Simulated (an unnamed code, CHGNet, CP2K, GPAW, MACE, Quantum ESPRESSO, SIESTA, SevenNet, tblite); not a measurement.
# SIESTA runs on BPO4 (I-4) (96 atoms)

Wanted: SIESTA inputs and outputs for BPO4 (I-4) (96 atoms), checked against a plane-wave reference.

Program: SIESTA 5.4.2. Level of theory: the method is named at each step. Results are calculated unless marked as measured.

The database entry behind the starting cell is an old determination (1934), so it need not match the best structure at ambient conditions.

## 1. Starting point

The cell holds 96 atoms: 16 B, 16 P and 64 O. Cell: a = 8.664 Å, b = 8.664 Å, c = 13.280 Å, α = 90.0°, β = 90.0°, γ = 90.0°. It derives from BPO4 (I-4), repeated 2×2×2. BPO4, space group I-4, structure from the Crystallography Open Database, 2 x 2 x 2 conventional cells; every coordinate displaced by a Gaussian of 0.01 Å. Then every atom was moved at random, 0.02 Å r.m.s. a Cartesian component.

The yardstick, on the same geometry:

* method: Kohn-Sham DFT, PBE, PAW, plane waves (unnamed code); cutoff 420 eV, Γ point, fermi-dirac smearing of 0.05 eV; PAW set soft_2
* r.m.s. force component: 1.301 eV/Å
* longest force: 7.245 eV/Å
* pressure: 9.315 GPa
* gap (highest filled to lowest empty level): 7.163 eV
* SCF cycles: 8
* time: 6.8 s on 8 threads of Arm Neoverse V2, shared host
* CPU time: 48 s

## 2. PBE, DZP, shift 0.01 Ry, mesh 500 Ry

Method: Kohn-Sham DFT, PBE, PseudoDojo 0.4.1 norm-conserving pseudopotentials (converted to PSML), numerical atomic orbitals (DZP), diagonalisation.

The .psml files are PseudoDojo norm-conserving potentials that we converted to this format, checked against plane waves on the same files for H, C, O, Si, Ge and Ca alone.

File input.fdf:

```
SystemLabel cell
NumberOfAtoms 96
NumberOfSpecies 3
%block ChemicalSpeciesLabel
  1 5 B
  2 15 P
  3 8 O
%endblock ChemicalSpeciesLabel
LatticeConstant 1.0 Ang
%block LatticeVectors
  8.66400 0.00000 0.00000
  0.00000 8.66400 0.00000
  0.00000 0.00000 13.28000
%endblock LatticeVectors
PAO.BasisSize DZP
PAO.EnergyShift 0.01 Ry
XC.Functional GGA
XC.Authors PBE
MeshCutoff 500 Ry
%block kgrid_Monkhorst_Pack
  1 0 0 0.0
  0 1 0 0.0
  0 0 1 0.0
%endblock kgrid_Monkhorst_Pack
SolutionMethod diagon
OccupationFunction FD
ElectronicTemperature 580 K
SCF.Mixer.Method Pulay
SCF.Mixer.Weight 0.15
SCF.Mixer.History 8
SCF.Mix Hamiltonian
MaxSCFIterations 300
SCF.DM.Tolerance 1e-04
SCF.H.Tolerance 1.0e-3 eV
WriteForces T
Write.HirshfeldPop T
Write.VoronoiPop T
Write.DM F
Write.H F
XML.Write F
AtomicCoordinatesFormat Fractional
%block AtomicCoordinatesAndAtomicSpecies
  0.00222 0.24947 0.12595 1
  0.25004 0.99609 0.37240 1
  0.99872 0.00021 0.99842 2
  0.25491 0.24929 0.25203 2
  0.06384 0.12680 0.06492 3
  0.43018 0.37182 0.06632 3
  0.12705 0.42969 0.43247 3
  0.37393 0.06793 0.43820 3
  0.32277 0.37652 0.31603 3
  0.18287 0.11560 0.31324 3
  0.38113 0.18284 0.18733 3
  0.12057 0.32502 0.18105 3
  0.00034 0.24566 0.62376 1
  0.25122 0.00146 0.87364 1
  0.99908 0.99876 0.49937 2
  0.25531 0.25397 0.74906 2
  0.06662 0.12755 0.56213 3
  0.42831 0.36712 0.56681 3
  0.13046 0.43345 0.93149 3
  0.37031 0.07173 0.93573 3
  0.32334 0.38216 0.81126 3
  0.17929 0.11984 0.81453 3
  0.38263 0.18127 0.68625 3
  0.11511 0.31720 0.68393 3
  0.99915 0.74875 0.12678 1
  0.25233 0.49904 0.37507 1
  0.99732 0.50190 0.99947 2
  0.25027 0.74985 0.24886 2
  0.06624 0.62814 0.06474 3
  0.43272 0.87283 0.06264 3
  0.12544 0.93339 0.43779 3
  0.36718 0.56906 0.43199 3
  0.31871 0.88521 0.31606 3
  0.18404 0.62491 0.31673 3
  0.38019 0.68583 0.18676 3
  0.11812 0.82176 0.18463 3
  0.00055 0.75210 0.62460 1
  0.25232 0.50383 0.87581 1
  0.00099 0.49959 0.49987 2
  0.24839 0.74742 0.74908 2
  0.07025 0.63160 0.56433 3
  0.43068 0.87225 0.56646 3
  0.12574 0.93252 0.93406 3
  0.37138 0.56678 0.93216 3
  0.31958 0.87776 0.81620 3
  0.17657 0.61677 0.81562 3
  0.37912 0.67726 0.68686 3
  0.11940 0.81889 0.68580 3
  0.50202 0.25122 0.12578 1
  0.74782 0.99955 0.37521 1
  0.50192 0.99895 0.99935 2
  0.74560 0.25301 0.25317 2
  0.57057 0.12636 0.06672 3
  0.93113 0.37352 0.06732 3
  0.62940 0.43076 0.43525 3
  0.87118 0.07057 0.43422 3
[... 36 atom lines left out ...]
  0.81691 0.88275 0.81705 3
  0.67784 0.62358 0.81641 3
  0.88292 0.68015 0.68548 3
  0.61866 0.82122 0.68388 3
%endblock AtomicCoordinatesAndAtomicSpecies
```

The run is started by

```bash
$ OMP_NUM_THREADS=1 mpirun -np 4 siesta < input.fdf > output.txt
```

The program printed:

```text
Version         : 5.4.2
reinit: System Name:
reinit: System Label: cell
initatom: Reading input for the pseudopotentials and atomic orbitals ----------
Species number:   1 Atomic number:    5 Label: B
Species number:   2 Atomic number:   15 Label: P
Species number:   3 Atomic number:    8 Label: O
Ground state valence configuration (from tables):   2s02  2p01  3d00  4f00
Ground state valence configuration (from tables):   3s02  3p03  3d00  4f00
Ground state valence configuration (from tables):   2s02  2p04  3d00  4f00
---- Processing specs for species: B
GGA--PBE XC_GGA_X_PBE--XC_GGA_C_PBE pb
---- Processing specs for species: P
GGA--PBE XC_GGA_X_PBE--XC_GGA_C_PBE pb
---- Processing specs for species: O
GGA--PBE XC_GGA_X_PBE--XC_GGA_C_PBE pb
B pseudopotential only contains V_ls up to l=1 -- lmxkb reset.
P pseudopotential only contains V_ls up to l=2 -- lmxkb reset.
O pseudopotential only contains V_ls up to l=2 -- lmxkb reset.
Using PAO.SplitTailNorm
%block ChemicalSpeciesLabel
    1    5 B                       # Species index, atomic number, species label
    2   15 P                       # Species index, atomic number, species label
    3    8 O                       # Species index, atomic number, species label
%endblock ChemicalSpeciesLabel
%block PAO.Basis                 # Define Basis set
B                     2                    # Species label, number of l-shells
 n=2   0   2                         # n, l, Nzeta
   5.254      3.670
   1.000      1.000
 n=2   1   2 P   1                   # n, l, Nzeta, Polarization, NzetaPol
   6.393      4.475
[...]
P                     2                    # Species label, number of l-shells
 n=3   0   2                         # n, l, Nzeta
[...]
n=3   1   2 P   1                   # n, l, Nzeta, Polarization, NzetaPol
[...]
O                     2                    # Species label, number of l-shells
 n=2   0   2                         # n, l, Nzeta
[...]
n=2   1   2 P   1                   # n, l, Nzeta, Polarization, NzetaPol
   4.300      2.782
   1.000      1.000
%endblock PAO.Basis
coor:   Atomic-coordinates input format  =     Fractional
siesta: System type = bulk
initatomlists: Number of atoms, orbitals, and projectors:     96  1248  1248
siesta: ******************** Simulation parameters ****************************
Total number of electrons:   512.000000
Total ionic charge:   512.000000
 Kpoints in:            1 . Kpoints trimmed:            1
siesta: k-grid: Number of k-points = 1
siesta: k-points from Monkhorst-Pack grid
siesta: k-cutoff (effective) =     4.332 Ang
siesta: k-point supercell and displacements
siesta: k-grid:     1     0     0      0.000
siesta: k-grid:     0     1     0      0.000
siesta: k-grid:     0     0     1      0.000
                     ====================================
                        Single-point calculation
                     ====================================
outcell: Unit cell vectors (Ang):
        8.664000    0.000000    0.000000
        0.000000    8.664000    0.000000
        0.000000    0.000000   13.280000
outcell: Cell vector modules (Ang)   :    8.664000    8.664000   13.280000
outcell: Cell angles (23,13,12) (deg):     90.0000     90.0000     90.0000
outcell: Cell volume (Ang**3)        :    996.8618
Gamma-point calculation with multiply-connected orbital pairs
Gamma-point calculation with multiply-connected orbital pairs
Folding of H and S implicitly performed
Folding of H and S implicitly performed
new_DM -- step:     1
Initializing Density Matrix...
Attempting to read DM from file... Failed...
DM filled with atomic data:
InitMesh: MESH = 120 x 120 x 180 = 2592000
InitMesh: Mesh cutoff (required, used) =   500.000   507.751 Ry
stepf: Fermi-Dirac step function
        iscf     Eharris(eV)        E_KS(eV)     FreeEng(eV)     dDmax    Ef(eV) dHmax(eV)
   scf:    1   -32808.638346   -33077.257239   -33077.257239  1.636232 -6.023201  5.263126
   scf:    2   -33134.303148   -33107.754948   -33107.754948  0.039482 -5.810986  3.266594
   scf:    3   -33138.074547   -33129.244580   -33129.244580  0.073772 -5.578800  0.371025
[...]
scf:    9   -33129.437881   -33129.437814   -33129.437814  0.000367 -5.676806  0.003324
   scf:   10   -33129.437831   -33129.437825   -33129.437825  0.000070 -5.676347  0.000353
SCF Convergence by DM+H criterion
max |DM_out - DM_in|         :     0.0000698064
max |H_out - H_in|      (eV) :     0.0003526667
SCF cycle converged after 10 iterations
Using DM_out to compute the final energy and forces
siesta: E_KS(eV) =           -33129.4378
siesta: E_KS - E_eggbox =    -33129.4378
siesta: Atomic forces (eV/Ang):
     1   -0.831876    0.235885   -0.266771
     2   -1.101776    1.410292    2.127671
     3   -1.465716   -0.482275    0.549040
[...]
95   -0.547803   -0.646386    0.645020
    96    1.842674    0.362340    1.621088
----------------------------------------
   Tot    0.015380   -0.007742   -0.001359
----------------------------------------
   Max    5.619485
   Res    1.327665    sqrt( Sum f_i^2 / 3N )
----------------------------------------
   Max    5.619485    constrained
Stress tensor Voigt[x,y,z,yz,xz,xy] (kbar):     -109.15     -103.48     -103.13      -18.24       -2.89        5.47
(Free)E + p*V (eV/cell)   -33063.9493
Target enthalpy (eV/cell)   -33129.4378
siesta: Program's energy decomposition (eV):
siesta: Ebs     =     -7786.423783
siesta: Eions   =     50249.960509
siesta: Ena     =      8371.876266
siesta: Ekin    =     21970.534906
siesta: Enl     =     -4343.806818
siesta: DEna    =       -51.444634
siesta: DUscf   =        31.204236
siesta: Ex      =     -8238.121920
siesta: Ec      =      -619.719351
siesta: Exc     =     -8857.841271
siesta: Eharris =    -33129.437831
siesta: Etot    =    -33129.437825
siesta: FreeEng =    -33129.437825
siesta: Final energy (eV):
siesta:  Band Struct. =   -7786.423783
siesta:       Kinetic =   21970.534906
siesta:       Hartree =   11174.308025
siesta:         Exch. =   -8238.121920
siesta:         Corr. =    -619.719351
siesta:   Exch.-corr. =   -8857.841271
siesta:  Ion-electron =  -42165.184233
siesta:       Ion-ion =  -15251.255252
siesta:         Total =  -33129.437825
siesta:         Fermi =      -5.676347
siesta: Stress tensor (static) (eV/Ang**3):
siesta:    -0.068128    0.003416   -0.001803
siesta:     0.003414   -0.064587   -0.011383
siesta:    -0.001803   -0.011384   -0.064369
siesta: Cell volume =        996.861819 Ang**3
siesta: Pressure (static):
siesta:                Solid            Molecule  Units
siesta:           0.00071551          0.00076302  Ry/Bohr**3
siesta:           0.06569471          0.07005768  eV/Ang**3
siesta:         105.25452275        112.24477719  kBar
    Orbital volume contribution        =          30.232253 eV
    (Free)E + p_basis*V_orbitals       =      -33099.205571 eV
    (Free)Eharris+ p_basis*V_orbitals  =      -33099.205577 eV
Hirshfeld Atomic Populations:
Atom #   charge [q] valence [e]  Species
     1     0.153949    2.846051  B
     2     0.184730    2.815270  B
     3     0.471121    4.528879  P
     4     0.482423    4.517577  P
     5    -0.159500    6.159500  O
     6    -0.151591    6.151591  O
     7    -0.166034    6.166034  O
[...]
13     0.163352    2.836648  B
[...]
15     0.462409    4.537591  P
[...]
--------------------
 Total     0.000005
Voronoi Atomic Populations:
Atom #   charge [q] valence [e]  Species
[...]
85     0.211596    2.788404  B
    86     0.212980    2.787020  B
    87     0.566475    4.433525  P
    88     0.571911    4.428089  P
[...]
95    -0.170669    6.170669  O
    96    -0.195411    6.195411  O
--------------------
 Total     0.000005
```

Banners, paths, timers and routine set-up lines are dropped from the logs unmarked, and long logs keep their key lines alone; longer cuts are marked.

Compared with the plane-wave run:

- r.m.s. force component: 1.328 eV/Å
- r.m.s. difference of force components: 236.8 meV/Å
- longest difference of force vectors: 710.7 meV/Å
- force difference over r.m.s. force: 18.2 %
- slope of forces against the reference's: 1.004
- correlation of force components: 0.984
- gap (highest filled to lowest empty level): 7.917 eV
- gap difference: 0.7542 eV
- pressure: 10.53 GPa
- pressure difference: 1.21 GPa

Length of the force difference by element (eV/Å):

| element | atoms | mean | most |
| --- | --- | --- | --- |
| B | 16 | 0.083 | 0.21 |
| O | 64 | 0.49 | 0.71 |
| P | 16 | 0.091 | 0.18 |

Levels nearest the highest filled one (eV from it): -0.33, -0.29, -0.28, -0.25, -0.24, -0.22, -0.17, -0.15, -0.11, -0.10, -0.06, 0.00, 7.92, 8.12, 8.19, 8.26, 8.34, 8.41, 8.42, 8.46, 8.52, 8.56, 8.68, 8.70.

Local excerpt of 9 atoms (numbers count through the whole input) about O18, picked at random; x, y, z are measured from there.

| atom | x | y | z | distance (Å) | bonds | Hirshfeld charge (e) | Fx | Fy | Fz (eV/Å) |
| --- | --- | --- | --- | --- | --- | --- | --- | --- | --- |
| O18 | 0.00 | 0.00 | 0.00 | 0.00 | 2 | -0.18 | -0.50 | 2.21 | -2.09 |
| B61 | 0.63 | -1.03 | 0.79 | 1.44 | 4 | 0.15 | -0.20 | -0.21 | -0.91 |
| P87 | 0.59 | 1.18 | -0.90 | 1.60 | 4 | 0.49 | 1.06 | -2.07 | 1.42 |
| O23 | -0.40 | -1.61 | 1.59 | 2.29 | 2 | -0.15 | -0.28 | -1.47 | 0.25 |
| O72 | 1.65 | -0.45 | 1.53 | 2.30 | 2 | -0.16 | 1.29 | 1.89 | 1.37 |
| O65 | 1.24 | -2.07 | 0.01 | 2.42 | 2 | -0.17 | 0.29 | -1.04 | -1.47 |
| O55 | 1.74 | 0.55 | -1.75 | 2.53 | 2 | -0.17 | -0.82 | -0.31 | 0.48 |
| O32 | -0.53 | 1.75 | -1.79 | 2.56 | 2 | -0.15 | 1.31 | 1.31 | 1.60 |
| O89 | 1.23 | 2.30 | -0.04 | 2.61 | 2 | -0.16 | 0.04 | -0.54 | -0.77 |

Forces lie 18 % from the reference's.

The difference per atom is largest on O (0.49 eV/Å on average, against 0.091 on P).

## 3. PBE, SZ, shift 0.02 Ry, mesh 500 Ry, order-N, radius 5.5 Å, eta -2.31 eV

Method: Kohn-Sham DFT, PBE, PseudoDojo 0.4.1 norm-conserving pseudopotentials (converted to PSML), numerical atomic orbitals (SZ), order-N functional with localised wave functions.

input.fdf, as its differences from that of step 2:

```diff
@@ -14,4 +14,4 @@
 %endblock LatticeVectors
-PAO.BasisSize DZP
-PAO.EnergyShift 0.01 Ry
+PAO.BasisSize SZ
+PAO.EnergyShift 0.02 Ry
 XC.Functional GGA
@@ -24,12 +24,15 @@
 %endblock kgrid_Monkhorst_Pack
-SolutionMethod diagon
-OccupationFunction FD
-ElectronicTemperature 580 K
+SolutionMethod ordern
+ON.Functional Kim
+ON.eta -2.31 eV
+ON.RcLWF 5.5 Ang
+ON.MaxNumIter 1000
+ON.Etol 1.0e-8
 SCF.Mixer.Method Pulay
-SCF.Mixer.Weight 0.15
+SCF.Mixer.Weight 0.2
 SCF.Mixer.History 8
 SCF.Mix Hamiltonian
-MaxSCFIterations 300
-SCF.DM.Tolerance 1e-04
-SCF.H.Tolerance 1.0e-3 eV
+MaxSCFIterations 80
+SCF.DM.Tolerance 1e-03
+SCF.H.Converge F
 WriteForces T
```

The program printed:

```text
Version         : 5.4.2
reinit: System Name:
reinit: System Label: cell
initatom: Reading input for the pseudopotentials and atomic orbitals ----------
Species number:   1 Atomic number:    5 Label: B
Species number:   2 Atomic number:   15 Label: P
Species number:   3 Atomic number:    8 Label: O
Ground state valence configuration (from tables):   2s02  2p01  3d00  4f00
Ground state valence configuration (from tables):   3s02  3p03  3d00  4f00
Ground state valence configuration (from tables):   2s02  2p04  3d00  4f00
---- Processing specs for species: B
GGA--PBE XC_GGA_X_PBE--XC_GGA_C_PBE pb
---- Processing specs for species: P
GGA--PBE XC_GGA_X_PBE--XC_GGA_C_PBE pb
---- Processing specs for species: O
GGA--PBE XC_GGA_X_PBE--XC_GGA_C_PBE pb
[... lines left out ...]
siesta: FreeEng =    -32808.692041
[... lines left out ...]
cgwf: WARNING: E. increased; resetting CG
[... lines left out ...]
cgwf: WARNING: E. increased; resetting CG
[... lines left out ...]
SCF Convergence by DM criterion
[... lines left out ...]
SCF cycle converged after 9 iterations
[... lines left out ...]
   Max    9.858784
[... lines left out ...]
   Max    9.858784    constrained
Stress tensor Voigt[x,y,z,yz,xz,xy] (kbar):     -501.46     -492.16     -454.62      -26.97       -4.95        7.84
[... lines left out ...]
siesta: Exc     =     -8953.044841
siesta: Eharris =    -32871.117741
siesta: Etot    =    -32871.117702
siesta: FreeEng =    -32871.117702
siesta: Final energy (eV):
siesta:  Band Struct. =   -6970.580019
siesta:       Kinetic =   22640.744021
siesta:       Hartree =   11426.664888
siesta:         Exch. =   -8333.017411
siesta:         Corr. =    -620.027431
siesta:   Exch.-corr. =   -8953.044841
siesta:  Ion-electron =  -42404.868527
siesta:       Ion-ion =  -15580.613243
siesta:         Total =  -32871.117702
siesta: Stress tensor (static) (eV/Ang**3):
siesta:    -0.312985    0.004911   -0.003092
siesta:     0.004894   -0.307183   -0.016829
siesta:    -0.003091   -0.016830   -0.283751
siesta: Cell volume =        996.861819 Ang**3
siesta: Pressure (static):
siesta:                Solid            Molecule  Units
siesta:           0.00328164          0.00395501  Ry/Bohr**3
siesta:           0.30130614          0.36313247  eV/Ang**3
siesta:         482.74565468        581.80236371  kBar
    Orbital volume contribution        =          11.422840 eV
    (Free)E + p_basis*V_orbitals       =      -32859.694862 eV
    (Free)Eharris+ p_basis*V_orbitals  =      -32859.694902 eV
Hirshfeld Atomic Populations:
Atom #   charge [q] valence [e]  Species
     1     0.163329    2.836671  B
     2     0.183016    2.816984  B
     3     0.710297    4.289703  P
     4     0.712624    4.287376  P
     5    -0.220180    6.220180  O
     6    -0.210348    6.210348  O
     7    -0.228819    6.228819  O
[...]
13     0.170507    2.829493  B
[...]
15     0.715596    4.284404  P
[...]
--------------------
 Total    -0.000083
Voronoi Atomic Populations:
Atom #   charge [q] valence [e]  Species
[...]
85     0.278981    2.721019  B
    86     0.281317    2.718683  B
    87     0.777126    4.222874  P
    88     0.789726    4.210274  P
[...]
95    -0.245038    6.245038  O
    96    -0.264211    6.264211  O
--------------------
 Total    -0.000083
```

Numbers from this run, and their distance from the reference:

```yaml
r_m_s_force_component: 2.53 eV/Å
r_m_s_difference_of_force_components: 2167 meV/Å
longest_difference_of_force_vectors: 7342 meV/Å
force_difference_over_r_m_s_force: 166.6 %
slope_of_forces_against_the_reference_s: 1.005
correlation_of_force_components: 0.5164
energy_less_the_same_level_run_s: 0.1898 meV/atom
r_m_s_force_difference_from_the_same_level_run: 2.58 meV/Å
```

This is a coarse setting, run to see what it loses.

Against the first run (18 %), the force difference from the reference is 167 %.

The difference per atom is largest on O (4.5 eV/Å on average, against 1.1 on P).

(Part 1 of 2 ends here.)

[Also dropped from logs without a mark: logging warnings of Python, and SIESTA's first energy breakdown and zero terms.]

[Logs are printed without paths, hosts, clocks, repeated set-up lines and the standing remarks that a program may print on its own settings, such as how far it seeks lower states.]

[Hosts, paths, dates, database ids (printed as entryN), source tags and the programs' standing remarks are cut or masked in the printed files.]

[This study's Quantum ESPRESSO runs used version 7.5.]
